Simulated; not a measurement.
# Bands by layer and vacuum level of the (100) face of fcc Pd (6-atom slab)

Aim: the bands that angle-resolved photoemission would see on the (100) face of fcc Pd (6-atom slab), and the vacuum level. Spin–orbit coupling is left out of the bands unless a step names it.

What experiments report for this system:
- Relaxation, change of first interlayer spacing d12 relative to bulk spacing, clean surface: 0.2 % (LEED I/V analysis; single crystal, flashed to 950 K and rapidly cooled in UHV; 150 K; Rapidly cleaned surface; best-fit LEED value described as negligible, no error bar given; measurement temperature not stated in this passage). “Effect of hydrogen on the atomic structure of Pd(001)”, 2004, arxiv:cond-mat/0411685.
- Core-level shift, Pd 3d5/2 surface component relative to bulk, towards lower binding energy: -0.4 eV (synchrotron XPS, photon energy 500 eV; clean sputtered and annealed Pd(100); from a two-component fit of overlapping peaks; overall resolution about 0.2 eV). “The pseudomorphic to bulk fcc phase transition of thin Ni films on Pd(100)”, 2004, arxiv:cond-mat/0401221.

Method: DFT, PBEsol, plane-wave PAW, scalar-relativistic; PAW set soft_1.

### Step 1. The starting structure

The cell holds 6 atoms: 6 Pd. Its edges and angles: a = 2.753 Å, b = 3.893 Å, c = 22.733 Å, α = 90.0°, β = 90.0°, γ = 135.0°. It derives from Pd. How the cell was made: stoichiometric; both faces alike. Regions: L1, 1 atom (1 Pd); L2, 1 atom (1 Pd); L3, 1 atom (1 Pd); mid, 1 atom (1 Pd); rest, 2 atoms (2 Pd). Vacuum lies along c.

### Step 2. Relaxation

Levels and vacuum steps follow bond lengths, so the atoms are relaxed first. 2 atoms are held to stand for the bulk.

input.yaml

```yaml
crystal:
  lattice:
    - [2.7527666992, 0.0, 0.0]
    - [-2.7527666992, 2.7527666992, 0.0]
    - [0.0, 0.0, 22.7325]
  atoms:
    - { symbol: Pd, position: [1.0, 1.0, 0.714065765] }
    - { symbol: Pd, position: [1.0, 0.5, 0.628439459] }
    - { symbol: Pd, position: [1.0, 1.0, 0.542813153] }
    - { symbol: Pd, position: [1.0, 0.5, 0.457186847] }
    - { symbol: Pd, position: [1.0, 1.0, 0.371560541] }
    - { symbol: Pd, position: [1.0, 0.5, 0.285934235] }
kpoints:
  mp_grid: { grid: [16, 16, 1] }
scf:
  occupations: { method: fermi_dirac, width: 0.05 }
  n_extra_bands: 8
hamiltonian:
  xc: pbesol
  pseudopotentials: { kind: paw, paw: { folder: soft_1 }, xc_functional: pbe }
output:
  forces: true
  write_potential: true
  volumetric_format: []
relax:
  f_tol: 0.03
  max_steps: 45
  constraints: [{ sites: [2, 3] }]
```

Command:

```bash
$ dft run input.yaml --threads 8 --pin off --max-ram 22528MiB --backend cpu --events-out ev --progress --plain --runs-dir out
```

Numbers of over 12 decimals in the logs are rounded to 6 here.

What it wrote:

```text
scf.n_extra_bands = 8 over 54 filled bands (N_el = 108.0): the run solves 62 bands
Engine: dft, aarch64-unknown-linux-gnu
Pseudopotentials: kind: paw
Pseudopotential: Pd, paw, valence charge 18, recommended cutoff 420 eV (normal), soft_1/Pd.paw
Functional definition: PBEsol
  exchange = pbesol_x
  correlation = pbesol_c
Crystal: 6 atoms, lattice volume = 172.261 Å³
Basis set: ecut = 420 eV, 3423 PW (Γ), exchange–correlation on 40×54×320 points (8 copies of the dense FFT grid, shifted against one another)
Bands: 62, of which v1, the nominal top of the filled ones, is band 54 counted from 1 (53 counted from 0)
Symmetry: 16 space group operations
Space group: P4/nmm (ITA 129), of the structure as read, at distance tolerance 5.6e-5 Å
k-points: 45 of 256
Non-local potential: Pd, projectors of the file, l = 0: 2, l = 1: 2, l = 2: 2, l = 3: 1
PAW form: soft (Blöchl's): semilocal exchange-correlation on the pseudo side does not see the compensation charge
PAW frozen core: Pd, regenerated for the run's functional, and the local potential with it (the file was generated under x = pbe(κ = 0.804, μ = 0.219515), c = pbe(β = 0.066725))
PAW one-centre angular grid: Pd, 590 points (default); XC on 64 Gauss nodes
Initial density: superposition of atomic densities (neutral atoms: chi_scale 0, normalization atom)
Initial wavefunctions: pseudopotential atomic-orbital guess
Functional: x = pbesol(κ = 0.804, μ = 0.123457), c = pbesol(β = 0.046)
SCF iter   1: F=—  HF=-41445.383792 eV  |F-HF|=—  |Δ(HF+E_count)|=         —  Δρ=1.26e-1  dr2=3.97e1  ethr=3.10e-3  ⟨swp⟩=6.9  Hψ=10407  notcnv=0  defer=2
preconditioner: auto → LDOS  [metal: Δε(μ)=0.003 eV  Ē_g=5.476 eV  σ=0.050 eV  W_gap=0.02  n_scr=46 (ndim 8)  ℏωp=21.9 eV  f_vac=0.450  D(μ)=12.96/eV (n_scr^D=162)  β→1.0]
SCF iter   2: F=—  HF=-41448.409508 eV  |F-HF|=—  |Δ(HF+E_count)|=    3.03e0  Δρ=1.53e-1  dr2=3.62e1  ethr=3.10e-3  ⟨swp⟩=3.7  Hψ=7726  notcnv=0  defer=39
SCF iter   3: F=—  HF=-41438.549463 eV  |F-HF|=—  |Δ(HF+E_count)|=    9.86e0  Δρ=2.37e-2  dr2=1.31e0  ethr=3.10e-3  ⟨swp⟩=3.0  Hψ=7261  notcnv=0  defer=72
SCF iter   4: F=—  HF=-41438.446811 eV  |F-HF|=—  |Δ(HF+E_count)|=   1.03e-1  Δρ=4.89e-3  dr2=4.77e-1  ethr=1.21e-3  ⟨swp⟩=2.2  Hψ=4502  notcnv=0  defer=61
SCF iter   5: F=—  HF=-41438.416330 eV  |F-HF|=—  |Δ(HF+E_count)|=   3.05e-2  Δρ=2.16e-3  dr2=2.11e-2  ethr=4.42e-4  ⟨swp⟩=2.3  Hψ=3872  notcnv=0  defer=61
SCF iter   6: F=—  HF=-41438.415047 eV  |F-HF|=—  |Δ(HF+E_count)|=   1.28e-3  Δρ=7.09e-4  dr2=1.48e-3  ethr=1.95e-5  ⟨swp⟩=2.0  Hψ=4036  notcnv=0  defer=61
SCF iter   7: F=—  HF=-41438.414985 eV  |F-HF|=—  |Δ(HF+E_count)|=   6.20e-5  Δρ=4.25e-4  dr2=5.95e-4  ethr=1.37e-6  ⟨swp⟩=2.2  Hψ=4040  notcnv=0  defer=61
SCF iter   8: F=—  HF=-41438.414983 eV  |F-HF|=—  |Δ(HF+E_count)|=   1.41e-6  Δρ=1.79e-4  dr2=2.36e-4  ethr=5.51e-7  ⟨swp⟩=2.2  Hψ=4002  notcnv=0  defer=61
SCF iter   9: F=—  HF=-41438.414973 eV  |F-HF|=—  |Δ(HF+E_count)|=   1.04e-5  Δρ=9.17e-5  dr2=4.10e-5  ethr=2.19e-7  ⟨swp⟩=1.3  Hψ=2898  notcnv=0  defer=61
SCF iter  10: F=-41438.414971 eV  HF=-41438.414972 eV  |F-HF|=1.57e-6  |Δ(HF+E_count)|=   4.62e-7  Δρ=2.58e-5  dr2=2.34e-6  ethr=2.08e-8  ⟨swp⟩=12.2  Hψ=23943  notcnv=0
SCF 1 converged in 10 iterations: F = -41438.414971 eV  dr2 = 2.34e-6
  Residual-converged pass: ⟨swp⟩=1.0  Hψ=2970  notcnv=0  max |occ|·‖R‖ = 7.0e-9 eV (tolerance 1.0e-8 eV)  dr2=2.34e-6  dr2_onsite=5.47e-8  max |Δocc| = 8.0e-11
  greatest PAW one-centre occupation: 0.999 electrons in one spin orbital (limit 2), on the Pd atom at site 5 (counted from 0), in its partial waves of l = 0
relax step   1: F+E_penalty+E_count = -41438.41497080 eV  Δ(F+E_penalty+E_count) = +0.000e0 eV  max|allowed force component| = 2.814e-1 eV/Å  Δτ_max = 0.0000 Å  (10 SCF iters, dr2 threshold 2.25e-5 eV, accepted)
Initial density: handed on by an earlier stage of this run
Initial wavefunctions: those handed on with the density
iter 1 solved again at ethr=6.39e-4 eV; its pass at ethr=3.10e-3 eV (dr2=6.91e-1 eV) is discarded
SCF iter   1: F=—  HF=-41438.497881 eV  |F-HF|=—  |Δ(HF+E_count)|=         —  Δρ=1.31e-2  dr2=6.58e-1  ethr=6.39e-4  ⟨swp⟩=1.4  Hψ=10109  notcnv=0  defer=50
preconditioner: auto → LDOS  [metal: Δε(μ)=0.016 eV  Ē_g=5.993 eV  σ=0.050 eV  W_gap=0.08  n_scr=46 (ndim 8)  ℏωp=21.9 eV  f_vac=0.450  D(μ)=12.55/eV (n_scr^D=162)  β→1.0]
SCF iter   2: F=—  HF=-41438.496303 eV  |F-HF|=—  |Δ(HF+E_count)|=   1.58e-3  Δρ=8.13e-3  dr2=6.02e-1  ethr=6.09e-4  ⟨swp⟩=3.0  Hψ=4620  notcnv=0  defer=51
SCF iter   3: F=—  HF=-41438.434624 eV  |F-HF|=—  |Δ(HF+E_count)|=   6.17e-2  Δρ=3.41e-3  dr2=6.87e-2  ethr=5.57e-4  ⟨swp⟩=2.0  Hψ=4173  notcnv=0  defer=51
SCF iter   4: F=—  HF=-41438.432421 eV  |F-HF|=—  |Δ(HF+E_count)|=   2.20e-3  Δρ=1.25e-3  dr2=8.48e-3  ethr=6.36e-5  ⟨swp⟩=2.0  Hψ=4258  notcnv=0  defer=53
SCF iter   5: F=—  HF=-41438.431361 eV  |F-HF|=—  |Δ(HF+E_count)|=   1.06e-3  Δρ=3.95e-4  dr2=6.36e-4  ethr=7.85e-6  ⟨swp⟩=2.0  Hψ=4073  notcnv=0  defer=54
SCF iter   6: F=—  HF=-41438.431224 eV  |F-HF|=—  |Δ(HF+E_count)|=   1.37e-4  Δρ=2.02e-4  dr2=1.38e-4  ethr=5.89e-7  ⟨swp⟩=2.0  Hψ=3918  notcnv=0  defer=55
SCF iter   7: F=—  HF=-41438.431223 eV  |F-HF|=—  |Δ(HF+E_count)|=   1.05e-6  Δρ=1.24e-4  dr2=6.01e-5  ethr=1.28e-7  ⟨swp⟩=1.5  Hψ=2840  notcnv=0  defer=55
SCF iter   8: F=—  HF=-41438.431222 eV  |F-HF|=—  |Δ(HF+E_count)|=   1.22e-6  Δρ=4.43e-5  dr2=1.70e-5  ethr=5.57e-8  ⟨swp⟩=1.4  Hψ=2870  notcnv=0  defer=55
SCF iter   9: F=-41438.431221 eV  HF=-41438.431222 eV  |F-HF|=1.20e-6  |Δ(HF+E_count)|=   5.73e-9  Δρ=2.32e-5  dr2=1.44e-6  ethr=4.58e-9  ⟨swp⟩=12.0  Hψ=23509  notcnv=0
SCF 2 converged in 9 iterations: F = -41438.431221 eV  dr2 = 1.44e-6
relax step   2: F+E_penalty+E_count = -41438.43122077 eV  Δ(F+E_penalty+E_count) = -1.625e-2 eV  max|allowed force component| = 1.387e-1 eV/Å  Δτ_max = 0.1180 Å  (9 SCF iters, dr2 threshold 4.95e-6 eV, accepted)
SCF iter   1: F=—  HF=-41438.440845 eV  |F-HF|=—  |Δ(HF+E_count)|=         —  Δρ=3.27e-3  dr2=2.98e-2  ethr=5.22e-4  ⟨swp⟩=4.4  Hψ=5528  notcnv=0  defer=55
preconditioner: auto → LDOS  [metal: Δε(μ)=0.002 eV  Ē_g=6.025 eV  σ=0.050 eV  W_gap=0.01  n_scr=46 (ndim 8)  ℏωp=21.9 eV  f_vac=0.450  D(μ)=12.87/eV (n_scr^D=162)  β→1.0]
SCF iter   2: F=—  HF=-41438.440906 eV  |F-HF|=—  |Δ(HF+E_count)|=   6.10e-5  Δρ=2.30e-3  dr2=4.37e-2  ethr=2.76e-5  ⟨swp⟩=3.1  Hψ=5812  notcnv=0  defer=54
SCF iter   3: F=—  HF=-41438.435650 eV  |F-HF|=—  |Δ(HF+E_count)|=   5.26e-3  Δρ=7.13e-4  dr2=2.18e-3  ethr=2.76e-5  ⟨swp⟩=2.0  Hψ=4287  notcnv=0  defer=54
SCF iter   4: F=—  HF=-41438.435638 eV  |F-HF|=—  |Δ(HF+E_count)|=   1.14e-5  Δρ=5.18e-4  dr2=7.78e-4  ethr=2.02e-6  ⟨swp⟩=2.9  Hψ=5354  notcnv=0  defer=54
SCF iter   5: F=—  HF=-41438.435318 eV  |F-HF|=—  |Δ(HF+E_count)|=   3.20e-4  Δρ=8.51e-5  dr2=7.49e-5  ethr=7.20e-7  ⟨swp⟩=2.2  Hψ=4370  notcnv=0  defer=54
SCF iter   6: F=—  HF=-41438.435314 eV  |F-HF|=—  |Δ(HF+E_count)|=   4.53e-6  Δρ=3.71e-5  dr2=5.14e-6  ethr=6.94e-8  ⟨swp⟩=2.1  Hψ=3838  notcnv=0  defer=54
SCF iter   7: F=—  HF=-41438.435314 eV  |F-HF|=—  |Δ(HF+E_count)|=   1.93e-7  Δρ=2.07e-5  dr2=1.64e-6  ethr=1.11e-9  ⟨swp⟩=11.6  Hψ=22757  notcnv=0
SCF iter   8: F=-41438.435314 eV  HF=-41438.435314 eV  |F-HF|=6.06e-7  |Δ(HF+E_count)|=   8.28e-8  Δρ=1.11e-5  dr2=6.85e-7  ethr=1.11e-9  ⟨swp⟩=10.8  Hψ=21032  notcnv=0
SCF 3 converged in 8 iterations: F = -41438.435314 eV  dr2 = 6.85e-7
relax step   3: F+E_penalty+E_count = -41438.43531362 eV  Δ(F+E_penalty+E_count) = -4.093e-3 eV  max|allowed force component| = 4.826e-3 eV/Å  Δτ_max = 0.0346 Å  (8 SCF iters, dr2 threshold 1.20e-6 eV, accepted)
iter 1 solved again at ethr=6.28e-10 eV; its pass at ethr=3.10e-3 eV (dr2=6.79e-7 eV) is discarded
SCF iter   1: F=—  HF=-41438.435324 eV  |F-HF|=—  |Δ(HF+E_count)|=         —  Δρ=1.11e-5  dr2=6.77e-7  ethr=6.28e-10  ⟨swp⟩=1.0  Hψ=6876  notcnv=0  defer=54
preconditioner: auto → LDOS  [metal: Δε(μ)=0.001 eV  Ē_g=6.011 eV  σ=0.050 eV  W_gap=0.00  n_scr=46 (ndim 8)  ℏωp=21.9 eV  f_vac=0.449  D(μ)=12.85/eV (n_scr^D=162)  β→1.0]
SCF iter   2: F=—  HF=-41438.435314 eV  |F-HF|=—  |Δ(HF+E_count)|=   9.78e-6  Δρ=1.11e-5  dr2=2.77e-7  ethr=6.27e-10  ⟨swp⟩=2.0  Hψ=3938  notcnv=0  defer=54
SCF iter   3: F=—  HF=-41438.435314 eV  |F-HF|=—  |Δ(HF+E_count)|=   1.82e-8  Δρ=5.89e-6  dr2=1.90e-7  ethr=2.56e-10  ⟨swp⟩=2.1  Hψ=4353  notcnv=0  defer=54
SCF iter   4: F=-41438.435314 eV  HF=-41438.435314 eV  |F-HF|=2.33e-8  |Δ(HF+E_count)|=   3.72e-9  Δρ=2.64e-6  dr2=2.99e-8  ethr=9.26e-11  ⟨swp⟩=8.9  Hψ=19514  notcnv=0
SCF 4 converged in 4 iterations: F = -41438.435314 eV  dr2 = 2.99e-8
relax step   4: F+E_penalty+E_count = -41438.43531420 eV  Δ(F+E_penalty+E_count) = -5.783e-7 eV  max|allowed force component| = 4.845e-3 eV/Å  Δτ_max = 0.0000 Å  (4 SCF iters, accepted)
NSCF: frozen V_eff on 45 k-points
the band table was solved once a step of the walk had ended and its energy, with any forces and stress, was formed, with the checks that follow a solve (12928 applications of the Hamiltonian). They found nothing against the state; the energy, forces and stress were not computed again (output.eigenvalues in the input reference)
WARN: The output density's exchange-correlation potential varies sharply where the density is thin. Do not read a vacuum level from v_tot or v_xc, or from such a field of the output density. On a cell that repeats whose density bears no net charge and no dipole along the vacuum's axis use v_es (v_loc + v_h of the components); under efield.dipole_correction with no amplitude use v_es + v_field, which holds any externa [...]
SCF converged after 4 iterations
Free energy (F): -41438.435314 eV
Harris-Foulkes:  -41438.435314 eV  (|F-HF|=2.33e-8)
Internal energy: -41438.328595 eV  (E = F + TS)
E sigma→0 (E₀):  -41438.381955 eV
Entropy (-TS):   -0.106719 eV (-17.786 meV/atom)
Fermi energy:    7.486807 eV
--- Per-component energies (eV) ---
  E_band       = -2135.564970
  E_kinetic    = 2689.278276
  E_local      = -142082.295430  (includes V_loc(G=0)·N_el)
  E_nonlocal   = 2236.922621
  E_hartree    = 69313.234621
  E_xc         = -823.923788
  E_vxc        = -1045.496309  (∫ρ·V_xc dr)
  E_paw        = -22471.621916  (= ΣΔE_a)
  E_vpaw       = -2560.471872  (= ΣTr[D̂ρ^β])
  E_aug_tail   = 0.001351  (compensation charges beyond the density's cutoff)
  E_ewald      = 49698.260518
  E_core_change = 1.815151  (= ΣΔE_core)
  E_smearing   = -0.106719  (= −TS)
  E_closure    = 0.000000  (closes the sum)
  Σ components = -41438.435314   (vs F -41438.435314, Δ=0.00e0)
--- Forces (eV/Å), atoms counted from 1 ---
  atom   1  Pd     0.00000000     0.00000000     0.00484520
  atom   2  Pd     0.00000000     0.00000000    -0.00396250
  atom   3  Pd     0.00000000     0.00000000    -0.12919116
  atom   4  Pd     0.00000000     0.00000000     0.12919116
  atom   5  Pd     0.00000000     0.00000000     0.00396250
  atom   6  Pd     0.00000000     0.00000000    -0.00484520
  max |Σ_I F_I| component: 1.04e-17 eV/Å
--- Band table (eV; the first three rows and the last of 45) ---
  k-point 0: bands = [... 50 lower, 6.8004, 7.1221, 7.2975, 7.2975, 7.4250, 7.4865, 7.6808, 7.6808, ... 4 higher]
  k-point 1: bands = [... 50 lower, 6.9004, 6.9702, 7.1622, 7.3680, 7.3687, 7.3785, 7.4618, 7.6925, ... 4 higher]
  k-point 2: bands = [... 50 lower, 6.7809, 6.8717, 6.9409, 7.2263, 7.2743, 7.3116, 7.5414, 7.6814, ... 4 higher]
  k-point 44: bands = [... 50 lower, 7.7422, 7.7422, 8.0938, 8.0938, 11.3459, 11.3459, 12.9340, 12.9340, ... 4 higher]
--- Relaxed structure (4 steps of the walk, 4 accepted, 0 SCFs on fresh bases) ---
  F+E_penalty+E_count = -41438.43531420 eV   max|allowed force component| = 4.845e-3 eV/Å
  atoms:
    - { symbol: Pd, position: [1.0, 1.0, 0.710397] }
    - { symbol: Pd, position: [1.0, 0.5, 0.627080] }
    - { symbol: Pd, position: [1.0, 1.0, 0.542813153] }
    - { symbol: Pd, position: [1.0, 0.5, 0.457186847] }
    - { symbol: Pd, position: [1.0, 1.0, 0.372920] }
    - { symbol: Pd, position: [1.0, 0.5, 0.289603] }
```

It took 11 s on 8 threads of Arm Neoverse V2, shared host; peak memory 0.91 GiB; 81 s of CPU time.

Step by step:

```tsv
step	energy less that of the first step (eV)	largest force component (eV/Å)
1	0.0000	0.2814
2	-0.0163	0.1387
3	-0.0203	0.0048
4	-0.0203	0.0048
```

The run keeps the 16 symmetry operations that it works with, so distortions that break them were not tested.

The atoms that moved most (Å):

```tsv
atom	dx	dy	dz	length
Pd6	0.000	0.000	0.083	0.083
Pd1	0.000	0.000	-0.083	0.083
Pd5	0.000	0.000	0.031	0.031
Pd2	0.000	0.000	-0.031	0.031
```

This step gave:

```yaml
free_energy: -41438.4353 eV
energy_at_zero_smearing: -41438.3820 eV
smearing_term_ts: 0.1067 eV
fermi_energy: 7.487 eV
symmetry_operations: 16
work_function_upper_face: 5.223 eV
work_function_lower_face: 5.223 eV
```

The relaxation ends 3.4 meV an atom lower, with a largest force component of 0.0048 eV/Å on the free atoms.

### Step 3. Bands by layer

The main run: bands along the zone's path, each state's share in the top and middle regions, the DOS and the planar potential.

input.yaml

```yaml
crystal:
  lattice:
    - [2.7527666992, 0.0, 0.0]
    - [-2.7527666992, 2.7527666992, 0.0]
    - [0.0, 0.0, 22.7325]
  atoms:
    - { symbol: Pd, position: [1.0, 1.0, 0.7103971339] }
    - { symbol: Pd, position: [1.0, 0.5, 0.6270797502] }
    - { symbol: Pd, position: [1.0, 1.0, 0.542813153] }
    - { symbol: Pd, position: [1.0, 0.5, 0.457186847] }
    - { symbol: Pd, position: [1.0, 1.0, 0.3729202498] }
    - { symbol: Pd, position: [1.0, 0.5, 0.2896028661] }
kpoints:
  mp_grid: { grid: [18, 18, 1] }
scf:
  occupations: { method: fermi_dirac, width: 0.05 }
  n_extra_bands: 8
hamiltonian:
  xc: pbesol
  pseudopotentials: { kind: paw, paw: { folder: soft_1 }, xc_functional: pbe }
output:
  forces: true
  write_potential: true
  volumetric_format: []
  dos:
    projected: true
    de: 0.05
    e_range: [-30, 12]
    method: { smearing: { sigma: 0.15, scheme: gaussian } }
  eigenstates:
    kpoints:
      - [0.5, 0.0, 0.0]
      - [0.45833333, 0.0, 0.0]
      - [0.41666667, 0.0, 0.0]
      - [0.375, 0.0, 0.0]
      - [0.33333333, 0.0, 0.0]
      - [0.29166667, 0.0, 0.0]
      # [... 29 more points ...]
      - [0.05555556, 0.05555556, 0.0]
      - [0.02777778, 0.02777778, 0.0]
    e_range: [-8.0, 4.0]
    unfold:
      supercell_matrix: [[1, 0, 0], [0, 1, 0], [0, 0, 1]]
      layers:
        axis: 3
        edges: [0.113644, 0.415054, 0.415154, 0.584846, 0.584946, 0.886356]
```

What it wrote:

```text
[...]
Crystal: 6 atoms, lattice volume = 172.261 Å³
Basis set: ecut = 420 eV, 3423 PW (Γ), exchange–correlation on 40×54×320 points (8 copies of the dense FFT grid, shifted against one another)
Bands: 62, of which v1, the nominal top of the filled ones, is band 54 counted from 1 (53 counted from 0)
Symmetry: 16 space group operations
[...]
k-points: 55 of 324
[...]
SCF iter   1: F=—  HF=-41445.348882 eV  |F-HF|=—  |Δ(HF+E_count)|=         —  Δρ=1.25e-1  dr2=3.75e1  ethr=3.10e-3  ⟨swp⟩=6.8  Hψ=12752  notcnv=0  defer=8
[...]
SCF iter  12: F=-41438.437733 eV  HF=-41438.437733 eV  |F-HF|=7.29e-8  |Δ(HF+E_count)|=   2.43e-8  Δρ=3.18e-6  dr2=8.40e-8  ethr=9.26e-11  ⟨swp⟩=9.5  Hψ=26039  notcnv=0
SCF 1 converged in 12 iterations: F = -41438.437733 eV  dr2 = 8.40e-8
[...]
NSCF: frozen V_eff on 37 k-points
[...]
SCF converged after 12 iterations
Free energy (F): -41438.437733 eV
[...]
Internal energy: -41438.328818 eV  (E = F + TS)
E sigma→0 (E₀):  -41438.383276 eV
Entropy (-TS):   -0.108916 eV (-18.153 meV/atom)
Fermi energy:    7.479414 eV
[...]
--- Forces (eV/Å), atoms counted from 1 ---
  atom   1  Pd     0.00000000     0.00000000    -0.00011459
  atom   2  Pd     0.00000000    -0.00000000    -0.00438373
  atom   3  Pd     0.00000000     0.00000000    -0.13117145
  atom   4  Pd     0.00000000     0.00000000     0.13117145
  atom   5  Pd     0.00000000     0.00000000     0.00438373
  atom   6  Pd     0.00000000     0.00000000     0.00011459
  max |Σ_I F_I| component: 1.20e-17 eV/Å
--- Band table (eV; the first three rows and the last of 55) ---
  k-point 0: bands = [... 50 lower, 6.7980, 7.1191, 7.2938, 7.2938, 7.4215, 7.4835, 7.6773, 7.6773, ... 4 higher]
  k-point 1: bands = [... 50 lower, 6.8842, 6.9906, 7.1791, 7.3702, 7.3746, 7.4148, 7.4592, 7.6877, ... 4 higher]
  k-point 2: bands = [... 50 lower, 6.8122, 6.9444, 6.9772, 7.1636, 7.3040, 7.3112, 7.5191, 7.6849, ... 4 higher]
  k-point 54: bands = [... 50 lower, 7.7422, 7.7422, 8.0894, 8.0894, 11.3466, 11.3466, 12.9333, 12.9333, ... 4 higher]
```

The job ended after 7.7 s (8 threads; peak memory 0.99 GiB; 58 s of CPU time).

This step gave:

```yaml
free_energy: -41438.4377 eV
energy_at_zero_smearing: -41438.3833 eV
smearing_term_ts: 0.1089 eV
fermi_energy: 7.479 eV
zero_of_energy: Fermi level
share_of_occupied_states_in_no_projected_shell: 0.0643 of the occupied states in the window
dos_at_the_fermi_level: 13.22 states/eV/cell
work_function_upper_face: 5.230 eV
work_function_lower_face: 5.230 eV
```

A(k,E), total over k along the path and E. Zero: Fermi level.

Ten even steps from '0' (0.0 eV⁻¹) to '9' (12.1 eV⁻¹), each cell a mean:
```
000000010000241100000000000003
000000000000122000000000000011
000000000000112110001000000002
200100001010100100001000010011
642122233312100122111122423121
784223576446565544555336764566
367424544444444446444445444544
547755677643222257423556776433
122776655544444454644456555444
002254333354333522356643334543
221247534698666532355675347986
012433444457997432114534544579
123553212323334444444432122233
343684211121233443344421111222
446534322332111466554443224321
555212444333333334543234443233
531011243223222000000112432232
000001100110000000000011001100
000000111100000000000001111000
000000100000000000000001000000
000000011000000000000000100000
000000000000000000000000000000
```
Columns: k along the path (Å⁻¹) from 0 to 6.45 (not evenly spaced); rows upwards: E (eV) from -7.7 to 2.34.

(Part 1 of 3 ends here.)

[Logs are printed without paths, hosts, clocks, repeated set-up lines and the standing remarks that a program may print on its own settings, such as how far it seeks lower states.]

[Hosts, paths, dates, database ids (printed as entryN), source tags and the programs' standing remarks are cut or masked in the printed files.]

[Maps of the electrostatic potential energy from the program leave out the sawtooth potential of an applied field or a dipole correction, so their vacuum need not be flat; work functions include it.]
